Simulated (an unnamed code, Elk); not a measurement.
# Polarisability and absorbance of two-dimensional TeWSe (model structure), part 2 of 2

Aim: how much light one layer of TeWSe (model structure) absorbs, and at which energies. The cell was made here by substitution or stacking, whether or not such a phase is known. The cell is first relaxed with the unnamed code.

Elk 11.2.3 (patched build); DFT, PBE, all-electron APW+lo, Dirac cores, scalar-relativistic bands, independent-particle optical response without local fields.

So far: Set-up; Relaxation.

## 3. Ground state

The self-consistent density comes first; it also tells whether there is a gap, which decides the occupations and the need for a Drude term.

This step: DFT, PBE, all-electron APW+lo, Dirac cores, scalar-relativistic bands, ground state (Elk 11.2.3 (patched build)).

The cell differs from the one that the last finished run ended in (c 30.708 → 19.587 Å).

elk.in

```
tasks
  0
  120

xctype
  20

nempty
  30

lorbcnd
  .true.

rgkmax
  7.0

swidth
  0.0018375

maxscl
  100

epsengy
  1e-05

sppath
  './'

avec
  6.495623964816 0.000000005468 0.000000000000
  -3.247811987143 5.625375364227 0.000000000000
  0.000000000000 0.000000000000 37.013259786031

atoms
  3
  'W.in'
  1
  0.666666666667 0.333333333333 0.506353324800   0.000 0.000 0.000
  'Te.in'
  1
  0.000000000000 0.000000000000 0.410749162100   0.000 0.000 0.000
  'Se.in'
  1
  0.000000000000 0.000000000000 0.589250837900   0.000 0.000 0.000

ngridk
  19 19 1
```

The run is started by

```sh
$ OMP_NUM_THREADS=4 elk
```

Numbers of over 12 decimals in the logs are rounded to 6 here.

The program printed:

```text
┌─────────────────────────┐
│ Elk code version 11.2.3 │
└─────────────────────────┘

All units are atomic (Hartree, Bohr, etc.)

┌─────────────────────────────────────────────────┐
│ Ground-state run starting from atomic densities │
└─────────────────────────────────────────────────┘

Lattice vectors :
   6.495623965      0.5468000000E-08   0.000000000
  -3.247811987       5.625375364       0.000000000
   0.000000000       0.000000000       37.01325979

Reciprocal lattice vectors :
  0.9672951110      0.5584680938      -0.000000000
 -0.9402340865E-09   1.116936186       0.000000000
   0.000000000      -0.000000000      0.1697549836

Unit cell volume      :    1352.476470
Brillouin zone volume :   0.1834044577

Muffin-tin inner radius fraction :   0.1000000000E-01

Nuclei treated as point charges

Species : 1 (W)
 parameters loaded from : W.in
 name : tungsten
 nuclear charge    :   -74.00000000
 electronic charge :    74.00000000
 atomic mass :    335119.8193
 muffin-tin radius :    2.544318553
 number of radial points in muffin-tin :   1393
 inner part over the whole radius :   0.9942164659E-02
 number on inner part of muffin-tin    :    997
 approximate nuclear radius :   0.1010025921E-03
 number of mesh points to nuclear radius :    523
 atomic positions (lattice), magnetic fields (Cartesian) :
  1 :   0.00000000  0.00000000  0.00000000    0.00000000  0.00000000  0.00000000

Species : 2 (Te)
 parameters loaded from : Te.in
 name : tellurium
 nuclear charge    :   -52.00000000
 electronic charge :    52.00000000
 atomic mass :    232600.5708
 muffin-tin radius :    2.561864193
 number of radial points in muffin-tin :   1193
 inner part over the whole radius :   0.9900511899E-02
 number on inner part of muffin-tin    :    850
 approximate nuclear radius :   0.8944870508E-04
 number of mesh points to nuclear radius :    430
 atomic positions (lattice), magnetic fields (Cartesian) :
  1 :   0.33333333  0.66666667  0.90439584    0.00000000  0.00000000  0.00000000

Species : 3 (Se)
 parameters loaded from : Se.in
 name : selenium
 nuclear charge    :   -34.00000000
 electronic charge :    34.00000000
 atomic mass :    143935.2749
 muffin-tin radius :    2.213308438
 number of radial points in muffin-tin :    993
 inner part over the whole radius :   0.9897298321E-02
 number on inner part of muffin-tin    :    701
 approximate nuclear radius :   0.7785908700E-04
 number of mesh points to nuclear radius :    344
 atomic positions (lattice), magnetic fields (Cartesian) :
  1 :   0.33333333  0.66666667  0.08289751    0.00000000  0.00000000  0.00000000

Total number of atoms per unit cell :    3
Total muffin-tin volume :    184.8391432
 ratio of muffin-tin to unit cell volume :   0.1366671786

Spin treatment :
 spin-unpolarised

Number of Bravais lattice symmetries :   24
Number of crystal symmetries         :    6
Crystal has no inversion symmetry
Complex Hermitian eigensolver will be used

k-point grid :     19    19     1
k-point offset :    0.000000000       0.000000000       0.000000000
k-point set is reduced with full crystal symmetry group
Total number of k-points :       70

Muffin-tin radius times maximum |G+k| :    7.000000000
 using average radius
Maximum |G+k| for APW functions       :    2.869051888
Maximum (1/2)|G+k|²                   :    4.115729368
Maximum |G| for potential and density :    12.00000000
Constant for pseudocharge density :    8
 order of it for each species :   15  15  15
 order of it for pair densities of each species (exact exchange by exxq0 0: 15) :   11  11   7
Radial integration step length :    1

G-vector grid sizes :     25    25   144
Number of G-vectors :    39513

Maximum angular momentum used for
 APW functions            :    8
 outer part of muffin-tin :    6
 inner part of muffin-tin :    2

Total nuclear charge    :   -160.0000000
Total core charge       :    100.0000000
Total valence charge    :    60.00000000
Total excess charge     :    0.000000000
Total electronic charge :    160.0000000

Effective Wigner radius, rₛ :    1.263689495

Number of empty states         :     90
Total number of valence states :    121
Total number of core states    :    100

Conduction state local-orbitals added automatically
Third-order local-orbitals added for an l without core states : F
Total number of local-orbitals :    209

Exchange-correlation functional :     20     0     0
 Perdew-Burke-Ernzerhof, Phys. Rev. Lett. 77, 3865 (1996)
 gradient requirement :    1
 generalised gradient approximation (GGA)

Smearing type :    3
 Fermi-Dirac
Smearing width :   0.1837500000E-02
Effective electronic temperature (K) :    580.2366081

Mixing type :    3
 Broyden mixing, J. Phys. A: Math. Gen. 17, L317 (1984)

Kohn-Sham potential initialised from atomic data

┌──────────────────────────────┐
│ Self-consistent loop started │
└──────────────────────────────┘

┌─────────────────┐
│ Loop number : 1 │
└─────────────────┘

Energies :
 Fermi                       :    -0.82670099804322E-01
 sum of occupied eigenvalues :     -15492.746027917
 electron kinetic            :      27886.722639962
 core electron kinetic       :      26874.527534511
 Coulomb                     :     -52691.598787690
 Coulomb potential           :     -42596.671605108
 nuclear-nuclear             :      5498.5117565398
 electron-nuclear            :     -73798.628414470
 Hartree                     :      15608.517870241
 Madelung                    :     -31393.262985136
 xc potential                :     -782.79706277155
 exchange                    :     -580.48440563461
 correlation                 :     -9.009146
 electron entropic           :    -0.58489404017964E-08
 total energy                :     -25394.369699204

Density of states at Fermi energy :   0.1221982235E-03
 (states/Hartree/unit cell)

Estimated indirect band gap :   0.4693165913E-01
 from k-point 70 to k-point 70
Estimated direct band gap   :   0.4693165913E-01
 at k-point 70

Charges :
 core                        :    100.0000000
 valence                     :    60.00000000
 interstitial                :    6.094840797
 muffin-tins (core leakage)
  species : 1 (W)
   atom 1                    :    72.02321171     (  0.3946665501E-06)
  species : 2 (Te)
   atom 1                    :    49.85787172     (  0.5129477068E-03)
  species : 3 (Se)
   atom 1                    :    32.02407578     (  0.2000679870E-03)
 total in muffin-tins        :    153.9051592
 total calculated charge     :    159.9974207
 total charge                :    160.0000000
 error                       :   0.2579349148E-02

┌─────────────────┐
│ Loop number : 2 │
└─────────────────┘

Energies :
 Fermi                       :    -0.81152526319554E-01
 sum of occupied eigenvalues :     -15492.624755787
 electron kinetic            :      27886.885222170
 core electron kinetic       :      26874.566503578
 Coulomb                     :     -52691.669095404
 Coulomb potential           :     -42597.109015777
 nuclear-nuclear             :      5498.5117565398
 electron-nuclear            :     -73798.329858644
 Hartree                     :      15608.149006701
 Madelung                    :     -31393.114587515
 xc potential                :     -782.40096217990
 exchange                    :     -580.48606304864
 correlation                 :     -9.009024
 electron entropic           :    -0.55575738095428E-08
 total energy                :     -25394.278960418

Density of states at Fermi energy :   0.1155875686E-03
 (states/Hartree/unit cell)

Estimated indirect band gap :   0.4714550376E-01
 from k-point 70 to k-point 70
Estimated direct band gap   :   0.4714550376E-01
 at k-point 70

Charges :
 core                        :    100.0000000
 valence                     :    60.00000000
 interstitial                :    6.095767789
 muffin-tins (core leakage)
  species : 1 (W)
   atom 1                    :    72.01725057     (  0.3940051982E-06)
  species : 2 (Te)
   atom 1                    :    49.86666258     (  0.5127022592E-03)
  species : 3 (Se)
   atom 1                    :    32.02031906     (  0.2000742668E-03)
 total in muffin-tins        :    153.9042322
 total calculated charge     :    159.9974224
 total charge                :    160.0000000
 error                       :   0.2577614728E-02

RMS change in Kohn-Sham potential (target) :   0.1478413506     (  0.1000000000E-05)
Absolute change in total energy (target)   :   0.9073878590E-01 (  0.1000000000E-04)

[... 16 loops left out ...]

┌──────────────────┐
│ Loop number : 19 │
└──────────────────┘

Energies :
 Fermi                       :     0.21359468929095E-02
 sum of occupied eigenvalues :     -15482.712052012
 electron kinetic            :      27890.463318368
 core electron kinetic       :      26873.938110392
 Coulomb                     :     -52694.113420010
 Coulomb potential           :     -42602.840296702
 nuclear-nuclear             :      5498.5117565398
 electron-nuclear            :     -73797.468416425
 Hartree                     :      15604.843239875
 Madelung                    :     -31392.693271659
 xc potential                :     -770.33507367760
 exchange                    :     -580.63988767646
 correlation                 :     -9.005370
 electron entropic           :    -0.22464852613406E-08
 total energy                :     -25393.295359457

Density of states at Fermi energy :   0.4097072266E-04
 (states/Hartree/unit cell)

Estimated indirect band gap :   0.5227773124E-01
 from k-point 70 to k-point 70
Estimated direct band gap   :   0.5227773124E-01
 at k-point 70

Charges :
 core                        :    100.0000000
 valence                     :    60.00000000
 interstitial                :    6.001085793
 muffin-tins (core leakage)
  species : 1 (W)
   atom 1                    :    72.03651133     (  0.3627285068E-06)
  species : 2 (Te)
   atom 1                    :    49.98764819     (  0.5014081932E-03)
  species : 3 (Se)
   atom 1                    :    31.97475468     (  0.1984887117E-03)
 total in muffin-tins        :    153.9989142
 total calculated charge     :    159.9975278
 total charge                :    160.0000000
 error                       :   0.2472155638E-02

RMS change in Kohn-Sham potential (target) :   0.1019599733E-07 (  0.1000000000E-05)
Absolute change in total energy (target)   :   0.5669280654E-06 (  0.1000000000E-04)

Convergence targets achieved

┌──────────────────┐
│ Loop number : 20 │
└──────────────────┘

Energies :
 Fermi                       :     0.21359428087459E-02
 sum of occupied eigenvalues :     -15482.712052470
 electron kinetic            :      27890.463317912
 core electron kinetic       :      26873.938110129
 Coulomb                     :     -52694.113420017
 Coulomb potential           :     -42602.840296703
 nuclear-nuclear             :      5498.5117565398
 electron-nuclear            :     -73797.468416425
 Hartree                     :      15604.843239869
 Madelung                    :     -31392.693271665
 xc potential                :     -770.33507367960
 exchange                    :     -580.63988767920
 correlation                 :     -9.005370
 electron entropic           :    -0.22464853015184E-08
 total energy                :     -25393.295359922

Density of states at Fermi energy :   0.4097072341E-04
 (states/Hartree/unit cell)

Estimated indirect band gap :   0.5227773117E-01
 from k-point 70 to k-point 70
Estimated direct band gap   :   0.5227773117E-01
 at k-point 70

Charges :
 core                        :    100.0000000
 valence                     :    60.00000000
 interstitial                :    6.001085774
 muffin-tins (core leakage)
  species : 1 (W)
   atom 1                    :    72.03651134     (  0.3627272918E-06)
  species : 2 (Te)
   atom 1                    :    49.98764820     (  0.5014081935E-03)
  species : 3 (Se)
   atom 1                    :    31.97475469     (  0.1984887105E-03)
 total in muffin-tins        :    153.9989142
 total calculated charge     :    159.9975278
 total charge                :    160.0000000
 error                       :   0.2472155640E-02

┌──────────────────────────────┐
│ Self-consistent loop stopped │
└──────────────────────────────┘

Warning : core states of species 2 leak from the muffin-tin :   0.5014081935E-03

Warning : core states of species 3 leak from the muffin-tin :   0.1984887105E-03

Wrote STATE.OUT
```

Hardware: 4 threads of Arm Neoverse V2, shared host.

Read-outs, printed or worked out from the files:

* total energy: -25393 Ha
* Fermi energy: 0.05812 eV
* DOS at the Fermi level: 1.51e-6 states/eV/cell
* gap on the k-mesh: 1.423 eV
* direct gap on the mesh: 1.423 eV

There is a gap, 1.42 eV on this mesh (points off the mesh can give less), so no carriers' term is needed.

## 4. Independent particles

The spectrum is a sum over vertical transitions between filled and empty bands at the fixed density, so many empty bands are needed.

This step: DFT, PBE, all-electron APW+lo, Dirac cores, scalar-relativistic bands, independent-particle optical response without local fields (Elk 11.2.3 (patched build)).

elk.in: that of step 3 with these lines changed.

```diff
@@ -1,4 +1,7 @@
 tasks
-  0
-  120
+  121
+
+optcomp
+  1 1
+  3 3
 
@@ -17,9 +20,7 @@
 swidth
-  0.0018375
+  0.0055124
 
-maxscl
-  100
-
-epsengy
-  1e-05
+wplot
+  400 100 0
+  0.0 0.55124
```

The run is started by

```sh
$ OMP_NUM_THREADS=4 elk
```

The program printed:

```text
┌─────────────────────────────────┐
│ Elk code version 11.2.3 started │
└─────────────────────────────────┘

Info(readinput): the functional depends on the density's gradient
 muffin-tin radial points multiplied by    2.00000
 (not where nrmtscf is given)

┌────────────────────┐
│ Current task : 121 │
└────────────────────┘
Info(checkmt): changed muffin-tin radius of species 1 (W) from   2.8000 to   2.5443
Info(checkmt): changed muffin-tin radius of species 2 (Te) from   2.6000 to   2.5619
Info(checkmt): changed muffin-tin radius of species 3 (Se) from   2.4000 to   2.2133

Info(findsymcrys): atomic basis shift (lattice) :
  0.3333333333      0.6666666667      0.4936466752
See GEOMETRY.OUT for new atomic positions

Info(dielectric):
 dielectric tensor written to EPSILON_ij.OUT
 optical conductivity written to SIGMA_ij.OUT
 for components
  i = 1, j = 1
  i = 3, j = 3

┌──────────────────┐
│ Elk code stopped │
└──────────────────┘
```

Hardware: 4 threads.

This step gave:

```
static polarisability along x : 8.920 Å
strongest absorbance peak     : 3.528 eV
peak absorbance               : 19.36 %
```

Values under the direct gap are tails of Lorentzian lines. Absorbance of the free sheet, E ∥ x against photon energy; read off at these points:

| photon energy (eV) | absorbance of the free sheet, E ∥ x (%) |
| --- | --- |
| 0.00 | 0 |
| 0.50 | 0.0641 |
| 1.00 | 0.429 |
| 1.50 | 3.54 |
| 2.00 | 8.96 |
| 2.50 | 11.7 |
| 3.00 | 17.3 |
| 3.50 | 19.2 |
| 4.00 | 17.4 |
| 4.50 | 17.7 |
| 4.65 | 17.8 |
| 5.00 | 15.8 |
| 5.50 | 15.7 |
| 5.66 | 17.0 |
| 6.00 | 16.4 |
| 6.50 | 10.1 |
| 7.00 | 10.9 |
| 7.50 | 9.41 |
| 8.00 | 11.1 |
| 8.50 | 11.6 |
| 8.93 | 13.5 |
| 9.00 | 13.3 |
| 9.50 | 13.2 |
| 10.00 | 12.1 |
| 10.50 | 11.9 |
| 11.00 | 9.50 |
| 11.50 | 9.51 |
| 12.00 | 7.89 |
| 12.50 | 7.32 |
| 13.00 | 7.46 |
| 13.50 | 6.44 |
| 14.00 | 5.66 |
| 14.50 | 5.74 |

Values under the direct gap are tails of Lorentzian lines. The Im polarisability per area, E ∥ x by photon energy; read off at these points:

| photon energy (eV) | Im polarisability per area, E ∥ x (Å) |
| --- | --- |
| 0.00 | 0 |
| 0.50 | 0.201 |
| 1.00 | 0.677 |
| 1.50 | 3.86 |
| 2.00 | 7.79 |
| 2.17 | 9.58 |
| 2.50 | 8.42 |
| 3.00 | 11.1 |
| 3.08 | 11.3 |
| 3.50 | 10.9 |
| 4.00 | 8.34 |
| 4.50 | 7.59 |
| 5.00 | 5.95 |
| 5.50 | 5.37 |
| 6.00 | 5.20 |
| 6.50 | 2.72 |
| 7.00 | 2.75 |
| 7.50 | 2.18 |
| 8.00 | 2.46 |
| 8.50 | 2.44 |
| 9.00 | 2.70 |
| 9.50 | 2.53 |
| 10.00 | 2.17 |
| 10.50 | 2.03 |
| 11.00 | 1.51 |
| 11.50 | 1.44 |
| 12.00 | 1.13 |
| 12.50 | 0.997 |
| 13.00 | 0.978 |
| 13.50 | 0.804 |
| 14.00 | 0.676 |
| 14.50 | 0.662 |

Table of Re polarisability per area, E ∥ x by photon energy:

| photon energy (eV) | Re polarisability per area, E ∥ x (Å) |
| --- | --- |
| 0.0 | 8.92 |
| 0.5 | 9.23 |
| 1.0 | 10.4 |
| 1.5 | 11.6 |
| 2.0 | 11.8 |
| 2.5 | 7.30 |
| 3.0 | 5.72 |
| 3.5 | 2.57 |
| 4.0 | -0.918 |
| 4.5 | -0.314 |
| 5.0 | -1.82 |
| 5.5 | -0.905 |
| 6.0 | -2.51 |
| 6.5 | -2.14 |
| 7.0 | -1.40 |
| 7.5 | -1.32 |
| 8.0 | -0.751 |
| 8.5 | -0.843 |
| 9.0 | -1.14 |
| 9.5 | -1.35 |
| 10.0 | -1.46 |
| 10.5 | -1.58 |
| 11.0 | -1.58 |
| 11.5 | -1.47 |
| 12.0 | -1.49 |
| 12.5 | -1.31 |
| 13.0 | -1.26 |
| 13.5 | -1.24 |
| 14.0 | -1.12 |
| 14.5 | -1.08 |

## 5. What came out

| Item | Value |
| --- | --- |
| static polarisability along x | 8.92 Å |
| strongest absorbance peak | 3.53 eV |
| peak absorbance | 19.4 % |

In words: At this level (PBE, independent particles) the TeWSe sheet has a static in-plane polarisability of 8.92 Å and absorbs 11.6 % of green light at normal incidence. In the base run the highest peak of the absorbance is 19.4 % of normally incident light, at 3.53 eV (E ∥ x, up to 15 eV). On the mesh the gap is 1.42 eV and the least direct gap 1.42 eV. Excitons and phonon-assisted transitions are missing, and so are local fields; PBE gaps are as a rule too small, which pulls the onset down and the polarisability up. Spin-orbit coupling is left out although heavy atoms are present. The sum runs over mesh points, so small or evenly spaced maxima can still be ripples of the mesh. In the base run the cell is 19.6 Å high, and the in-plane polarisability is (ε − 1) times that height over 4π; a run in another cell uses its own height. The mesh misses the corner K of the hexagonal zone, so gaps read from it can be too wide where band edges lie there. Besides steps told in other documents, this task had 3 steps that ran out of time; those not told in a step above aren't shown.

[Machine, clock and banner lines and Python warnings are left out of the logs.]

[Logs are printed without paths, hosts, clocks, repeated set-up lines and the standing remarks that a program may print on its own settings, such as how far it seeks lower states.]

[Hosts, paths, dates, database ids (printed as entryN), source tags and the programs' standing remarks are cut or masked in the printed files.]
